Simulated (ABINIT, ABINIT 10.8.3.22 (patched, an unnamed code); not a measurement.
## BeS (F-43m): G0W0 on several meshes in ABINIT

How does the mesh move the gap of BeS (F-43m)?

Calculated with ABINIT 10.8.3.22 (patched build); PBE and many-body steps on it, plane waves.

The database entry behind the starting cell differs from later determinations by our own check (0.1 to 0.3 % short, probably kX units), so it need not match the best structure at ambient conditions.

## (1) The starting structure

The structure is cubic, space group F-43m (No. 216). Conventional cell: a = 4.850 Å, b = 4.850 Å, c = 4.850 Å, α = 90.00°, β = 90.00°, γ = 90.00°. Be has 4 S at 2.10 Å nearest. Nearest to S lie 4 Be at 2.10 Å. Farther neighbours and most contacts between anions are not listed.

Structure file:

```cif
data_structure
_symmetry_space_group_name_H-M 'F-43m'
_symmetry_Int_Tables_number 216
_cell_length_a 4.8500
_cell_length_b 4.8500
_cell_length_c 4.8500
_cell_angle_alpha 90.000
_cell_angle_beta 90.000
_cell_angle_gamma 90.000
_cell_volume 114.08
loop_
_atom_site_label
_atom_site_type_symbol
_atom_site_symmetry_multiplicity
_atom_site_Wyckoff_symbol
_atom_site_fract_x
_atom_site_fract_y
_atom_site_fract_z
_atom_site_occupancy
Be1 Be 4 a 0.00000 0.00000 0.00000 1
S1 S 4 d 0.25000 0.25000 0.75000 1
```

The cell and positions come from the Crystallography Open Database and are kept as given unless a step says otherwise.

## (2) Empty states on the mesh, 4×4×4 mesh, 98 bands

This step: ABINIT 10.8.3.22 (patched build); DFT, PBE, plane waves, norm-conserving pseudopotentials.

The sums over transitions need many empty states on a uniform mesh; this step solves for them.

Contents of run.abi:

```
acell 3*1.0 Angstrom
rprim 
  0.000000000000 2.425000000000 2.425000000000
  2.425000000000 -0.000000000000 2.425000000000
  2.425000000000 2.425000000000 -0.000000000000
ntypat 2
znucl 4 16
natom 2
typat 1 2
xred 
  0.000000000000 0.000000000000 0.000000000000
  0.250000000000 0.250000000000 0.250000000000
pp_dirpath "pseudos"
pseudos "Be.upf, S.upf"
ecut 38
ngkpt 4 4 4
nshiftk 1
shiftk 0 0 0
kptopt 1
chksymbreak 0
iscf -2
irdden 1
istwfk *1
nband 98
nbdbuf 8
tolwfr 1e-09
nstep 60
prtvol 0
indata_prefix "in"
outdata_prefix "out"
tmpdata_prefix "tmp"
```

On the command line:

```
abinit run.abi > log
```

Numbers of over 12 decimals in the logs are rounded to 6 here.

The program printed:

```text
.Version 10.8.3.22 of ABINIT. v10.8.2 released Aug 2026.

 Symmetries : space group F-4 3 m (#216); Bravais cF (face-center cubic)
[... echo of the input left out ...]
== DATASET  1 ==================================================================
-   mpi_nproc: 1, omp_nthreads: -1 (-1 if OMP is not activated)

--- !DatasetInfo
iteration_state: {dtset: 1, }
dimensions: {natom: 2, nkpt: 8, mband: 98, nsppol: 1, nspinor: 1, nspden: 1, mpw: 2180, }
cutoff_energies: {ecut:  38.0, pawecutdg:  -1.0, }
[...]
4.15247    4.15247    4.15247    4.20273    4.20273    4.21018    4.21018    4.21018
   4.26094    4.26094    4.27173    4.33825    4.33825    4.33825    4.42928    4.42944
   4.43058    4.45557
 prteigrs : prtvol=0 or 1, do not print more k-points.

== END DATASET(S) ==============================================================
================================================================================

 -outvars: echo values of variables after computation  --------
            nband          98
             nkpt           8
          spgroup         216
 [... the other variables as echoed above ...]

 Calculation completed.
```

The job ended after 55 s (1 MPI rank of Arm Neoverse N1, shared host; peak memory 0.08 GiB).

This step gave:

| Quantity | Value |
| --- | --- |
| gap | 3.114 eV |
| k of the valence top | 0, 0, 0 |
| k of the conduction bottom | 0.5, 0.5, 0 |
| least direct gap | 5.664 eV |
| k points computed | 8 |
| lowest point of the top converged band, above the valence top | 105.8294 eV |

On this mesh the gap is 3.114 eV.

The density comes from a self-consistent run that is not shown.

## (3) Screening, 4×4×4 mesh, 39 bands, screening to 141.5 eV

The RPA dielectric matrix is built and inverted for each q.

This step: RPA screening on PBE, plane waves, norm-conserving pseudopotentials.

run.abi: that of step 2 with these lines changed.

```diff
@@ -20,10 +20,11 @@
 chksymbreak 0
-iscf -2
-irdden 1
 istwfk *1
-nband 98
-nbdbuf 8
-tolwfr 1e-09
-nstep 60
-prtvol 0
+occopt 1
+irdwfk 1
+optdriver 3
+nband 39
+ecuteps 5.2
+inclvkb 2
+awtr 1
+symchi 1
 indata_prefix "in"
```

On the command line:

```
abinit run.abi > log
```

The program printed:

```text
.Version 10.8.3.22 of ABINIT. v10.8.2 released Aug 2026.

 Symmetries : space group F-4 3 m (#216); Bravais cF (face-center cubic)
[... echo of the input left out ...]
== DATASET  1 ==================================================================
-   mpi_nproc: 1, omp_nthreads: -1 (-1 if OMP is not activated)

--- !DatasetInfo
iteration_state: {dtset: 1, }
dimensions: {natom: 2, nkpt: 8, mband: 39, nsppol: 1, nspinor: 1, nspden: 1, mpw: 2180, }
cutoff_energies: {ecut:  38.0, pawecutdg:  -1.0, }
electrons: {nelect:   1.00000000E+01, charge:   0.00000000E+00, occopt:   1.00000000E+00, tsmear:   1.00000000E-02, }

 SCREENING: Calculation of the susceptibility and dielectric matrices

 Based on a program developped by R.W. Godby, V. Olevano, G. Onida, and L. Reining.
 Incorporated in ABINIT by V. Olevano, G.-M. Rignanese, and M. Torrent.
.Using double precision arithmetic ; gwpc =  8

[... cell and pseudopotentials left out ...]
--------------------------------------------------------------------------------

 ==== K-mesh for the wavefunctions ====
 Number of points in the irreducible wedge :     8
[... list of points left out ...]
 Together with 24 symmetry operations and time-reversal symmetry
 yields    64 points in the full Brillouin Zone.

 ==== Q-mesh for the screening function ====
 Number of points in the irreducible wedge :     8
[... list of points left out ...]
 Together with 24 symmetry operations and time-reversal symmetry
 yields    64 points in the full Brillouin Zone.

 setmesh: FFT mesh size selected  =    25x   25x   25
          total number of points  =        15625

 vcoul_init : cutoff-mode = AUXILIARY_FUNCTION
 q-points for optical limit:   1
     1)      0.000010    0.000020    0.000030

- screening: taking advantage of time-reversal symmetry
- Maximum band index for partially occupied states nbvw = 5
- Remaining bands to be divided among processors   nbcw = 34
- Number of bands treated by each node ~34

 Number of electrons calculated from density =   10.0000; Expected =   10.0000
 average of density, n =  0.051956
 r_s =    1.6625
 omega_plasma =   21.9874 [eV]

 calculating chi0 at frequencies [eV] :
  1    0.000000E+00    0.000000E+00
  2    0.000000E+00    2.198744E+01

--------------------------------------------------------------------------------
  q-point number  1        q = ( 0.000000, 0.000000, 0.000000) [r.l.u.]
--------------------------------------------------------------------------------
[... chi0 elements left out ...]
 For q-point:  0.000010 0.000020 0.000030
  dielectric constant =   5.7309
  dielectric constant without local fields =   6.6341

  Average fulfillment of the sum rule on Im[epsilon] for q-point    1 :     62.58  [%]
[... wings left out ...]
  q-point number  2        q = ( 0.250000, 0.000000, 0.000000) [r.l.u.]
--------------------------------------------------------------------------------
[... chi0 elements left out ...]
  Average fulfillment of the sum rule on Im[epsilon] for q-point    2 :     75.74  [%]

 [... 6 further q-points ...]
```

Wall time 16 s (1 MPI rank); peak memory 0.15 GiB.

Numbers from this step:

| Property | Result |
| --- | --- |
| ε∞ with local fields, on this mesh, along the program's q direction | 5.731 |
| the same without local fields | 6.634 |
| plasma frequency | 21.99 eV |
| plane waves in the screening matrix | 113 |

Local fields lower ε∞ by 14 %. On a Γ-centred mesh this coarse the value itself is usually too large, while a short band sum pulls it down.

## (4) 4×4×4

The self-energy is evaluated for the states that the input lists, and the levels follow from it, in one-shot runs by the linearised quasiparticle equation.

This step: G0W0 on PBE, plane waves, norm-conserving pseudopotentials.

run.abi: that of step 3 with these lines changed.

```diff
@@ -23,8 +23,17 @@
 irdwfk 1
-optdriver 3
+optdriver 4
 nband 39
+gwcalctyp 0
+ecutsigx 38
+symsigma 1
+nkptgw 2
+kptgw 
+  0.0000000000 0.0000000000 0.0000000000
+  0.5000000000 0.5000000000 0.0000000000
+bdgw 
+  3 8
+  4 7
 ecuteps 5.2
-inclvkb 2
-awtr 1
-symchi 1
+irdscr 1
+ppmodel 1
 indata_prefix "in"
```

On the command line:

```
abinit run.abi > log
```

The program printed:

```text
.Version 10.8.3.22 of ABINIT. v10.8.2 released Aug 2026.

 Symmetries : space group F-4 3 m (#216); Bravais cF (face-center cubic)
[... echo of the input left out ...]
== DATASET  1 ==================================================================
-   mpi_nproc: 1, omp_nthreads: -1 (-1 if OMP is not activated)

--- !DatasetInfo
iteration_state: {dtset: 1, }
dimensions: {natom: 2, nkpt: 8, mband: 39, nsppol: 1, nspinor: 1, nspden: 1, mpw: 2180, }
cutoff_energies: {ecut:  38.0, pawecutdg:  -1.0, }
electrons: {nelect:   1.00000000E+01, charge:   0.00000000E+00, occopt:   1.00000000E+00, tsmear:   1.00000000E-02, }

 SIGMA: Calculation of the GW corrections

 Based on a program developped by R.W. Godby, V. Olevano, G. Onida, and L. Reining.
 Incorporated in ABINIT by V. Olevano, G.-M. Rignanese, and M. Torrent.
.Using double precision arithmetic ; gwpc =  8

[... cell and pseudopotentials left out ...]
--------------------------------------------------------------------------------

 ==== K-mesh for the wavefunctions ====
 Number of points in the irreducible wedge :     8
[... list of points left out ...]
 Together with 24 symmetry operations and time-reversal symmetry
 yields    64 points in the full Brillouin Zone.

 ==== Q-mesh for screening function ====
 Number of points in the irreducible wedge :     8
[... list of points left out ...]
 Together with 24 symmetry operations and time-reversal symmetry
 yields    64 points in the full Brillouin Zone.

 vcoul_init : cutoff-mode = AUXILIARY_FUNCTION
 q-points for optical limit:   1
     1)      0.000010    0.000020    0.000030
 setmesh: FFT mesh size selected  =    36x   36x   36
          total number of points  =        46656

 Number of electrons calculated from density =   10.0000; Expected =   10.0000
 average of density, n =  0.051956
 r_s =    1.6625
 omega_plasma =   21.9874 [eV]

 === KS Band Gaps ===
  >>>> For spin  1
   Minimum direct gap =   5.6639 [eV], located at k-point      :   0.0000  0.0000  0.0000
   Fundamental gap    =   3.1135 [eV], Top of valence bands at :   0.0000  0.0000  0.0000
                                       Bottom of conduction at :   0.5000  0.5000  0.0000
 SIGMA fundamental parameters:
 PLASMON POLE MODEL  1
 number of plane-waves for SigmaX                 2109
 number of plane-waves for SigmaC and W            113
 number of plane-waves for wavefunctions          2109
 number of bands                                    39
 number of independent spin polarizations            1
 number of spinorial components                      1
 number of k-points in IBZ                           8
 number of q-points in IBZ                           8
 number of symmetry operations                      24
 number of k-points in BZ                           64
 number of q-points in BZ                           64
 number of frequencies for dSigma/dE                 9
 frequency step for dSigma/dE [eV]                0.25
 number of omega for Sigma on real axis              0
 max omega for Sigma on real axis  [eV]           0.00
 zcut for avoiding poles [eV]                     0.10

 EPSILON^-1 parameters (SCR file):
 dimension of the eps^-1 matrix on file            113
 dimension of the eps^-1 matrix used               113
 number of plane-waves for wavefunctions          2109
 number of bands                                    39
 number of q-points in IBZ                           8
 number of frequencies                               2
 number of real frequencies                          1
 number of imag frequencies                          1

 matrix elements of self-energy operator (all in [eV])

 Perturbative Calculation

--- !SelfEnergy_ee
iteration_state: {dtset: 1, }
kpoint     : [   0.000,    0.000,    0.000, ]
spin       : 1
KS_gap     :    5.664
QP_gap     :    7.469
Delta_QP_KS:    1.805
data: !SigmaeeData |
     Band     E0 <VxcDFT>   SigX SigC(E0)      Z dSigC/dE  Sig(E)    E-E0       E
        3   3.822 -13.734 -16.694   2.016   0.796  -0.257 -14.485  -0.751   3.071
        4   3.822 -13.734 -16.694   2.016   0.796  -0.257 -14.485  -0.751   3.071
        5   3.822 -13.734 -16.694   2.016   0.796  -0.257 -14.485  -0.751   3.071
        6   9.486 -11.063  -5.752  -4.016   0.813  -0.230 -10.010   1.054  10.539
        7   9.486 -11.063  -5.752  -4.016   0.813  -0.230 -10.010   1.054  10.539
        8   9.486 -11.063  -5.752  -4.016   0.813  -0.230 -10.010   1.054  10.539

--- !SelfEnergy_ee
iteration_state: {dtset: 1, }
kpoint     : [   0.500,    0.500,    0.000, ]
spin       : 1
KS_gap     :    5.752
QP_gap     :    7.239
Delta_QP_KS:    1.487
data: !SigmaeeData |
     Band     E0 <VxcDFT>   SigX SigC(E0)      Z dSigC/dE  Sig(E)    E-E0       E
        4   1.183 -12.598 -16.427   2.642   0.785  -0.273 -13.530  -0.932   0.251
        5   1.183 -12.598 -16.427   2.642   0.785  -0.273 -13.530  -0.932   0.251
        6   6.935  -9.342  -5.026  -3.643   0.826  -0.211  -8.787   0.555   7.491
        7   8.740 -10.497  -5.690  -3.797   0.819  -0.221  -9.669   0.828   9.568

== END DATASET(S) ==============================================================
================================================================================

 -outvars: echo values of variables after computation  --------
           etotal      0.0000000000E+00
            nband          39
             nkpt           8
          spgroup         216
 [... the other variables as echoed above ...]

 Calculation completed.
```

It took 7.8 s on 1 MPI rank; peak memory 0.15 GiB.

Numbers from this step:

```
G0W0 gap on the points computed              : 4.42 eV
starting gap on the mesh                     : 3.114 eV
k of the valence top                         : 0, 0, 0
k of the conduction bottom                   : 0.5, 0.5, 0
Z at the valence top                         : 0.796
Z at the conduction bottom                   : 0.826
least direct G0W0 gap on the computed points : 7.240 eV
```

The gap on the mesh goes from 3.11 eV to 4.42 eV, a correction of +1.31 eV.

## (5) Empty states on the mesh, 6×6×6 mesh, 43 bands

This step: DFT, PBE, plane waves, norm-conserving pseudopotentials.

run.abi: that of step 4 with these lines changed.

```diff
@@ -15,3 +15,3 @@
 ecut 38
-ngkpt 4 4 4
+ngkpt 6 6 6
 nshiftk 1
@@ -20,20 +20,10 @@
 chksymbreak 0
+iscf -2
+irdden 1
 istwfk *1
-occopt 1
-irdwfk 1
-optdriver 4
-nband 39
-gwcalctyp 0
-ecutsigx 38
-symsigma 1
-nkptgw 2
-kptgw 
-  0.0000000000 0.0000000000 0.0000000000
-  0.5000000000 0.5000000000 0.0000000000
-bdgw 
-  3 8
-  4 7
-ecuteps 5.2
-irdscr 1
-ppmodel 1
+nband 43
+nbdbuf 4
+tolwfr 1e-09
+nstep 60
+prtvol 0
 indata_prefix "in"
```

On the command line:

```
abinit run.abi > log
```

The program printed:

```text
.Version 10.8.3.22 of ABINIT. v10.8.2 released Aug 2026.

 Symmetries : space group F-4 3 m (#216); Bravais cF (face-center cubic)
[... echo of the input left out ...]
== DATASET  1 ==================================================================
-   mpi_nproc: 1, omp_nthreads: -1 (-1 if OMP is not activated)

--- !DatasetInfo
iteration_state: {dtset: 1, }
dimensions: {natom: 2, nkpt: 16, mband: 43, nsppol: 1, nspinor: 1, nspden: 1, mpw: 2176, }
cutoff_energies: {ecut:  38.0, pawecutdg:  -1.0, }
[...]
1.62066    1.62066    1.62066    1.95925    1.95925    1.95925    1.96813    1.97148
   1.97148    2.02882    2.02882    2.02882    2.22469    2.22469    2.22469    2.35031
   2.35118    2.35456    2.35569
 prteigrs : prtvol=0 or 1, do not print more k-points.

== END DATASET(S) ==============================================================
================================================================================

 -outvars: echo values of variables after computation  --------
            nband          43
             nkpt          16
          spgroup         216
 [... the other variables as echoed above ...]

 Calculation completed.
```

The job ended after 36 s (1 MPI rank; peak memory 0.08 GiB).

Numbers from this step:

| Item | Value |
| --- | --- |
| gap | 3.114 eV |
| k of the valence top | 0, 0, 0 |
| k of the conduction bottom | 0.5, 0.5, 0 |
| least direct gap | 5.664 eV |
| k points computed | 16 |
| lowest point of the top converged band, above the valence top | 53.1746 eV |

On this mesh the gap is 3.114 eV.

(Continued in part 2 of 2.)

[Paths, hosts, dates, memory and timing lines, banners, echoed tables and standing remarks are left out of the program output.]

[Logs are printed without paths, hosts, clocks, repeated set-up lines and the standing remarks that a program may print on its own settings, such as how far it seeks lower states.]

[Runs of the session that timed out or met a known fault of the program may be left out.]

[Hosts, paths, dates, database ids (printed as entryN), source tags and the programs' standing remarks are cut or masked in the printed files.]

[G0W0 gaps are taken among the corrected bands and points alone; a level outside them can change the order at an edge.]

[Where the unnamed code stands beside ABINIT at settings called matched, ABINIT's density can come from a denser mesh and the files from another edition; pairs whose starting gaps differed by over 0.03 eV were left out, so agreement reads better than it is.]
